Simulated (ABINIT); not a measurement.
## AlAs: shift of the fundamental gap against temperature, fitted and tested on a withheld row

System: AlAs, 1 Al and 1 As in the cell, space group F-43m. Cell as run: a = 4.013, b = 4.013, c = 4.013 Å, angles 60.0, 60.0, 60.0°, 2 atoms. From the study “AlAs: electron–phonon self-energy of the band edges in ABINIT”.

Method: DFT PBEsol, scalar-relativistic, plane waves, PseudoDojo norm-conserving pseudopotentials (ABINIT 10.8.3). Settings shared by all rows: cutoff 42 Ha, 16×16×16 k-mesh, fixed occupations, 4×4×4 q-mesh, fine mesh 16×16×16, 19 bands, sternheimer 1, zcut 0.01 eV, froehlich correction on. The Fröhlich pole makes the plain sum converge as a + b/N at large N. The last two meshes, N = 12 and 16, extrapolate to a = -63 meV, against -71 meV with the analytic term on the densest mesh; coarser meshes do not yet follow the law. Without the analytic Fröhlich term at the zone centre the densest mesh gives -60 meV against -71 meV with it. The difference is the size of the analytic term on this mesh. Spin–orbit coupling is left out, which can shift and split bands of the heavier elements.

Non-adiabatic Allen-Heine-Cardona theory, fixed cell.

Results; the value marked ? is withheld:

| temperature (K) | shift of the fundamental gap (meV) |
| --- | --- |
| 0 | -71 |
| 100 | -81 |
| 200 | -108 |
| 300 | -141 |
| 400 | ? |
| 500 | -212 |
| 600 | -249 |
| 700 | -286 |
| 800 | -324 |

Q: Fit the rows given and predict the shift of the fundamental gap at temperature = 400 K.

**Law.** In a one-oscillator model the gap shift follows the Bose–Einstein number n = 1/(exp(Θ/T) − 1). A scan over Θ on the fitted rows gives the least misfit at Θ = 270 K, and the rest is a straight line in n. In symbols, ΔE = c0 + c1 n, with shift of the fundamental gap in meV.

**Fit.** Least squares on 8 rows: the means are 1.10988 for n and -184 for the value; the sums about the means are Sxx = 6.50851 and Sxy = -655.459. So c1 = Sxy/Sxx = -100.71 and c0 = -184 − c1 × 1.10988 = -72.226.

| temperature (K) | n | computed | fit | computed − fit |
| --- | --- | --- | --- | --- |
| 0 | 0 | -71 | -72.2 | 1.2 |
| 100 | 0.072048 | -81 | -79.5 | -1.5 |
| 200 | 0.34997 | -108 | -107.5 | -0.5 |
| 300 | 0.68512 | -141 | -141.2 | 0.2 |
| 500 | 1.3966 | -212 | -212.9 | 0.9 |
| 600 | 1.7596 | -249 | -249.4 | 0.4 |
| 700 | 2.1247 | -286 | -286.2 | 0.2 |
| 800 | 2.491 | -324 | -323.1 | -0.9 |

An adiabatic single oscillator would have c0 = c1/2 = -50.4 meV; the fit has c0 = -72.2 meV. The two need not agree: several modes take part, and in a polar crystal a non-adiabatic part adds to the shift at all temperatures.

**Prediction.** At temperature = 400 K, n = 1.0373, so the law predicts -176.7 meV. The computed value is -175 meV, 1.7 above the prediction (1.0 % of it). The row lies between fitted rows, so this is an interpolation. The miss is 2 times the rms residual of the fit, 0.9.

Measured cost of this study's runs, whether or not they are used above (ABINIT, PBEsol, AlAs, 2 atoms, cutoff 42 Ha, q-mesh 4×4×4), all on 8 MPI ranks of Arm Neoverse V2, shared host:

| run | k-mesh | dense mesh | wall time |
| --- | --- | --- | --- |
| phonons and first-order potentials by linear response | 8×8×8 | – | 37 min |
| electron-phonon self-energy | 16×16×16 | 16×16×16 | 46 s |

Each time is that of one step. Some steps read the files of earlier runs, which need not all be listed here.

[Hosts, paths, dates, database ids (printed as entryN), source tags and the programs' standing remarks are cut or masked in the printed files.]
